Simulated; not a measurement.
**Cs2AgBiF6 (Fm-3m): G0W0 against the exchange fraction of its start**

Aim: G0W0 for Cs2AgBiF6 (Fm-3m) as the exact-exchange fraction of the start is raised.

Method: G0W0 on a series of starts, plane waves, PAW.

Most raw output is cut from this account.

In doubt: one-shot GW on d or f shells is unsure, so the values of those runs are not to be relied on.

## Step 1: The starting structure

The structure is cubic, space group Fm-3m (No. 225). The conventional cell has a = 9.348 Å, b = 9.348 Å, c = 9.348 Å, α = 90.00°, β = 90.00°, γ = 90.00°. Cs has 12 F at 3.31 Å nearest. Nearest to Ag lie 6 F at 2.42 Å. Nearest to Bi lie 6 F at 2.26 Å. Nearest to F lie 1 Bi at 2.26 Å and 1 Ag at 2.42 Å and 4 Cs at 3.31 Å. Farther neighbours and most contacts between anions are not listed.

The cell and positions are those that the Materials Project relaxed with its own functionals (PBE, PBE+U or r2SCAN), kept fixed. Spin-orbit coupling is left out unless a step names it.

## Step 2: Start PBE

G0W0 replaces the xc potential by the self-energy, built once from these orbitals. Only a window of levels is corrected, while the sums run over the empty bands that the input names. This step takes PAW set soft_1 files.

This step: G0W0 on PBE, plane waves, PAW; PAW set soft_1.

The input, input.yaml:

```yaml
crystal:
  lattice:
    - [0.0, 4.6740694725, 4.6740694725]
    - [4.6740694725, 0.0, 4.6740694725]
    - [4.6740694725, 4.6740694725, 0.0]
  atoms:
    - { symbol: Cs, position: [0.75, 0.75, 0.75] }
    - { symbol: Cs, position: [0.25, 0.25, 0.25] }
    - { symbol: Ag, position: [0.5, 0.5, 0.5] }
    - { symbol: Bi, position: [0.0, 0.0, 0.0] }
    - { symbol: F, position: [0.75872864, 0.24127136, 0.24127136] }
    - { symbol: F, position: [0.24127136, 0.24127136, 0.75872864] }
    - { symbol: F, position: [0.24127136, 0.75872864, 0.75872864] }
    - { symbol: F, position: [0.24127136, 0.75872864, 0.24127136] }
    - { symbol: F, position: [0.75872864, 0.24127136, 0.75872864] }
    - { symbol: F, position: [0.75872864, 0.75872864, 0.24127136] }
kpoints:
  mp_grid: { grid: [2, 2, 2] }
hamiltonian:
  xc: pbe
  pseudopotentials: { kind: paw, paw: { folder: soft_1 } }
scf:
  occupations: { method: fixed }
gw:
  n_empty_bands: 851
  ecut_chi: 150.0
  qp_bands: [v3, c3]
  qp_kpoints: band_edges
  screening: { model: contour_deformation }
```

The run is started by

```console
> dft run input.yaml --threads 2 --pin off --max-ram 92160MiB --backend cuda --events-out ev --progress --plain --runs-dir out --devices 1 --max-vram 13GiB
```

Run time: 18 s. Hardware: 1 × NVIDIA H100 80GB HBM3 (shared by 6 runs) with 2 threads of AMD EPYC 7R13 (Zen 3), shared host; peak memory 1.7 GiB.

Numbers from this step:

```yaml
bands_summed: 898
rpa_eps_infinity_on_this_mesh_eigenvalues: 2.891, 2.891, 2.891
plane_waves_in_the_screening_matrix: 869
q_points_in_the_mesh: 8
g0w0_gap_on_the_mesh: 4.817 eV
k_of_the_valence_top: 0, -0.5, -0.5
k_of_the_conduction_bottom: 0, 0, -0.5
starting_gap_on_the_mesh: 2.690 eV
z_at_the_valence_top: 0.7625
z_at_the_conduction_bottom: 0.8263
least_direct_g0w0_gap_on_the_computed_points: 5.953 eV
```

The gap on the mesh goes from 2.69 eV to 4.82 eV, a correction of +2.13 eV. Between the two edge states, bare exchange in place of the xc potential would open the gap by 10.27 eV, and correlation takes back 8.15 eV.

## Step 3: Start PBE with 10 % screened exact exchange

The share of exact exchange in the start is moved, to follow start and result together. These starts are built on PBE, whatever the semilocal base run was.

This step: G0W0 on PBE with a share 0.1 of screened exact exchange (omega 0.2078 1/A), plane waves, PAW; PAW set soft_1.

Edit input.yaml of step 2 so:

```diff
@@ -19,3 +19,6 @@
 hamiltonian:
-  xc: pbe
+  xc:
+    exchange: pbe
+    correlation: pbe
+    exx: { coeff: 0.1, omega: 0.2078 }
   pseudopotentials: { kind: paw, paw: { folder: soft_1 } }
```

Run time: 50 s. Hardware: 1 × NVIDIA H100 80GB HBM3 (shared by 6 runs) with 2 threads; peak memory 1.8 GiB; 60 s of CPU time.

Numbers from this step:

| Item | Value |
| --- | --- |
| bands summed | 898 |
| RPA ε∞ on this mesh (eigenvalues) | 2.644, 2.644, 2.644 |
| plane waves in the screening matrix | 869 |
| q-points in the mesh | 8 |
| G0W0 gap on the mesh | 5.192 eV |
| k of the valence top | 0, -0.5, -0.5 |
| k of the conduction bottom | 0, 0, -0.5 |
| starting gap on the mesh | 3.328 eV |
| Z at the valence top | 0.7845 |
| Z at the conduction bottom | 0.8428 |
| least direct G0W0 gap on the computed points | 6.422 eV |

Against the run with 2×2×2 mesh, 851 empty bands, screening to 150 eV, PAW set soft_1 files on PBE, the gap moves by +0.38 eV, while the start moved by +0.64 eV.

## Step 4: Start PBE with 15 % screened exact exchange

This step: G0W0 on PBE with a share 0.15 of screened exact exchange (omega 0.2078 1/A), plane waves, PAW; PAW set soft_1.

Edit input.yaml of step 3 so:

```diff
@@ -22,3 +22,3 @@
     correlation: pbe
-    exx: { coeff: 0.1, omega: 0.2078 }
+    exx: { coeff: 0.15, omega: 0.2078 }
   pseudopotentials: { kind: paw, paw: { folder: soft_1 } }
```

It took 58 s on 1 × NVIDIA H100 80GB HBM3 (shared by 6 runs) with 2 threads; peak memory 1.9 GiB.

This step gave:

* bands summed: 898
* RPA ε∞ on this mesh (eigenvalues): 2.545, 2.545, 2.545
* plane waves in the screening matrix: 869
* G0W0 gap on the mesh: 5.364 eV
* k of the valence top: 0, -0.5, -0.5
* k of the conduction bottom: 0, 0, -0.5
* starting gap on the mesh: 3.653 eV
* least direct G0W0 gap on the computed points: 6.598 eV

Against the run with 2×2×2 mesh, 851 empty bands, screening to 150 eV, PAW set soft_1 files on PBE with 10 % screened exact exchange, the gap moves by +0.17 eV, while the start moved by +0.32 eV.

## Step 5: Start PBE with 30 % screened exact exchange

This step: G0W0 on PBE with a share 0.3 of screened exact exchange (omega 0.2078 1/A), plane waves, PAW; PAW set soft_1.

Edit input.yaml of step 4 so:

```diff
@@ -22,3 +22,3 @@
     correlation: pbe
-    exx: { coeff: 0.15, omega: 0.2078 }
+    exx: { coeff: 0.3, omega: 0.2078 }
   pseudopotentials: { kind: paw, paw: { folder: soft_1 } }
```

Run time: 64 s. Hardware: 1 × NVIDIA H100 80GB HBM3 (shared by 6 runs) with 2 threads; peak memory 1.8 GiB.

Numbers from this step:

```yaml
bands_summed: 898
rpa_eps_infinity_on_this_mesh_eigenvalues: 2.311, 2.311, 2.311
plane_waves_in_the_screening_matrix: 869
g0w0_gap_on_the_mesh: 5.833 eV
k_of_the_valence_top: 0, -0.5, -0.5
k_of_the_conduction_bottom: 0, 0, -0.5
starting_gap_on_the_mesh: 4.644 eV
least_direct_g0w0_gap_on_the_computed_points: 7.007 eV
```

Against the run with 2×2×2 mesh, 851 empty bands, screening to 150 eV, PAW set soft_1 files on PBE with 15 % screened exact exchange, the gap moves by +0.47 eV, while the start moved by +0.99 eV.

## Step 6: Start PBE with 60 % screened exact exchange

This step: G0W0 on PBE with a share 0.6 of screened exact exchange (omega 0.2078 1/A), plane waves, PAW; PAW set soft_1.

Edit input.yaml of step 5 so:

```diff
@@ -22,3 +22,3 @@
     correlation: pbe
-    exx: { coeff: 0.3, omega: 0.2078 }
+    exx: { coeff: 0.6, omega: 0.2078 }
   pseudopotentials: { kind: paw, paw: { folder: soft_1 } }
```

It took 68 s on 1 × NVIDIA H100 80GB HBM3 (shared by 6 runs) with 2 threads; peak memory 1.9 GiB; 76 s of CPU time.

This step gave:

| Property | Result |
| --- | --- |
| bands summed | 898 |
| RPA ε∞ on this mesh (eigenvalues) | 2.013, 2.013, 2.013 |
| plane waves in the screening matrix | 869 |
| G0W0 gap on the mesh | 6.644 eV |
| k of the valence top | 0, -0.5, -0.5 |
| k of the conduction bottom | 0, 0, -0.5 |
| starting gap on the mesh | 6.679 eV |
| least direct G0W0 gap on the computed points | 7.692 eV |

Against the run with 2×2×2 mesh, 851 empty bands, screening to 150 eV, PAW set soft_1 files on PBE with 30 % screened exact exchange, the gap moves by +0.81 eV, while the start moved by +2.03 eV.

## Step 7: Start PBE with 90 % screened exact exchange

This step: G0W0 on PBE with a share 0.9 of screened exact exchange (omega 0.2078 1/A), plane waves, PAW; PAW set soft_1.

Edit input.yaml of step 6 so:

```diff
@@ -22,3 +22,3 @@
     correlation: pbe
-    exx: { coeff: 0.6, omega: 0.2078 }
+    exx: { coeff: 0.9, omega: 0.2078 }
   pseudopotentials: { kind: paw, paw: { folder: soft_1 } }
```

The job ended after 70 s (1 × NVIDIA H100 80GB HBM3 (shared by 6 runs) with 2 threads; peak memory 1.9 GiB).

Numbers from this step:

| Item | Value |
| --- | --- |
| bands summed | 898 |
| RPA ε∞ on this mesh (eigenvalues) | 1.831, 1.831, 1.831 |
| plane waves in the screening matrix | 869 |
| G0W0 gap on the mesh | 7.388 eV |
| k of the valence top | 0, -0.5, -0.5 |
| k of the conduction bottom | 0, 0, -0.5 |
| starting gap on the mesh | 8.734 eV |
| least direct G0W0 gap on the computed points | 8.315 eV |

Against the run with 2×2×2 mesh, 851 empty bands, screening to 150 eV, PAW set soft_1 files on PBE with 60 % screened exact exchange, the gap moves by +0.74 eV, while the start moved by +2.06 eV.

## Step 8: The series

All with 2×2×2 mesh, 851 empty bands, screening to 150 eV, PAW set soft_1 files. The hybrids mix exact exchange into PBE, at short range alone; the row at zero is PBE. Times are wall times on 1 × NVIDIA H100 80GB HBM3 (shared by 6 runs) with 2 threads of AMD EPYC 7R13 (Zen 3), shared host, good to a factor of about two.

| exact-exchange fraction | starting gap (eV) | G0W0 gap (eV) | shift (eV) | mean RPA ε∞ | time |
| --- | --- | --- | --- | --- | --- |
| 0 | 2.69 | 4.82 | +2.13 | 2.89 | 18 s |
| 0.1 | 3.33 | 5.19 | +1.86 | 2.64 | 50 s |
| 0.15 | 3.65 | 5.36 | +1.71 | 2.54 | 58 s |
| 0.3 | 4.64 | 5.83 | +1.19 | 2.31 | 64 s |
| 0.6 | 6.68 | 6.64 | −0.04 | 2.01 | 68 s |
| 0.9 | 8.73 | 7.39 | −1.35 | 1.83 | 70 s |

The parts of the quasiparticle energy at the two band edges (eV; QP = start + Σx + Σc − Vxc):

| run | edge | start | Σx | Σc | Vxc | Z | QP |
| --- | --- | --- | --- | --- | --- | --- | --- |
| PBE | valence top | 6.05 | -34.22 | 4.46 | -28.50 | 0.76 | 4.78 |
| PBE | conduction bottom | 8.74 | -9.01 | -3.69 | -13.55 | 0.83 | 9.60 |
| PBE with 90 % screened exact exchange | valence top | 1.91 | -31.47 | 2.20 | -30.87 | 0.88 | 3.52 |
| PBE with 90 % screened exact exchange | conduction bottom | 10.65 | -7.66 | -2.81 | -10.73 | 0.91 | 10.91 |

For a hybrid start, Vxc holds its share of exact exchange.

## Step 9: What came out

```yaml
pbe: start 2.69 eV, G0W0 4.82 eV
pbe_with_10_screened_exact_exchange: start 3.33 eV, G0W0 5.19 eV
pbe_with_15_screened_exact_exchange: start 3.65 eV, G0W0 5.36 eV
pbe_with_30_screened_exact_exchange: start 4.64 eV, G0W0 5.83 eV
pbe_with_60_screened_exact_exchange: start 6.68 eV, G0W0 6.64 eV
pbe_with_90_screened_exact_exchange: start 8.73 eV, G0W0 7.39 eV
known_limits: not at the basis limit; d shell near the gap, gap tends to lie low; no spin-orbit coupling; coarse k mesh
```

In words: From 0 to 0.9 the starting gap changes by +6.04 eV and the G0W0 gap by +2.57 eV, while the mean ε∞ goes from 2.89 to 1.83. The correction changes sign near 0.59, where start and G0W0 agree at about 6.62 eV. Bands and cutoff are finite, so the gap is not at the basis limit. The miss can reach some tenths of an eV and take either sign; the mesh is an error of its own. The 2×2×2 mesh is coarse for this cell (its supercell is 13 Å along the shortest edge). The RPA ε∞ on it, from the PBE start, is 2.89; such meshes misread the long-range screening, most where the gap is narrow. Where an edge is built on 6p states of lead, bismuth or thallium, scalar-relativistic gaps usually stand too wide, by a few tenths to over one eV. A d shell, filled or nearly so, lies near the gap. One-shot GW converges very slowly in bands there, not always from below, and on a semilocal start the gap tends to come out low; starts rich in exact exchange can overshoot instead. The many-body steps are scalar-relativistic: spin-orbit coupling is not in them.

[Paths, hosts, dates, memory and timing lines, banners, echoed tables and standing remarks are left out of the program output.]

[Logs are printed without paths, hosts, clocks, repeated set-up lines and the standing remarks that a program may print on its own settings, such as how far it seeks lower states.]

[Runs of the session that timed out or met a known fault of the program may be left out.]

[Cells called generated may have been cut or substituted from an entry of the Crystallography Open Database or the Materials Project.]

[Hosts, paths, dates, database ids (printed as entryN), source tags and the programs' standing remarks are cut or masked in the printed files.]
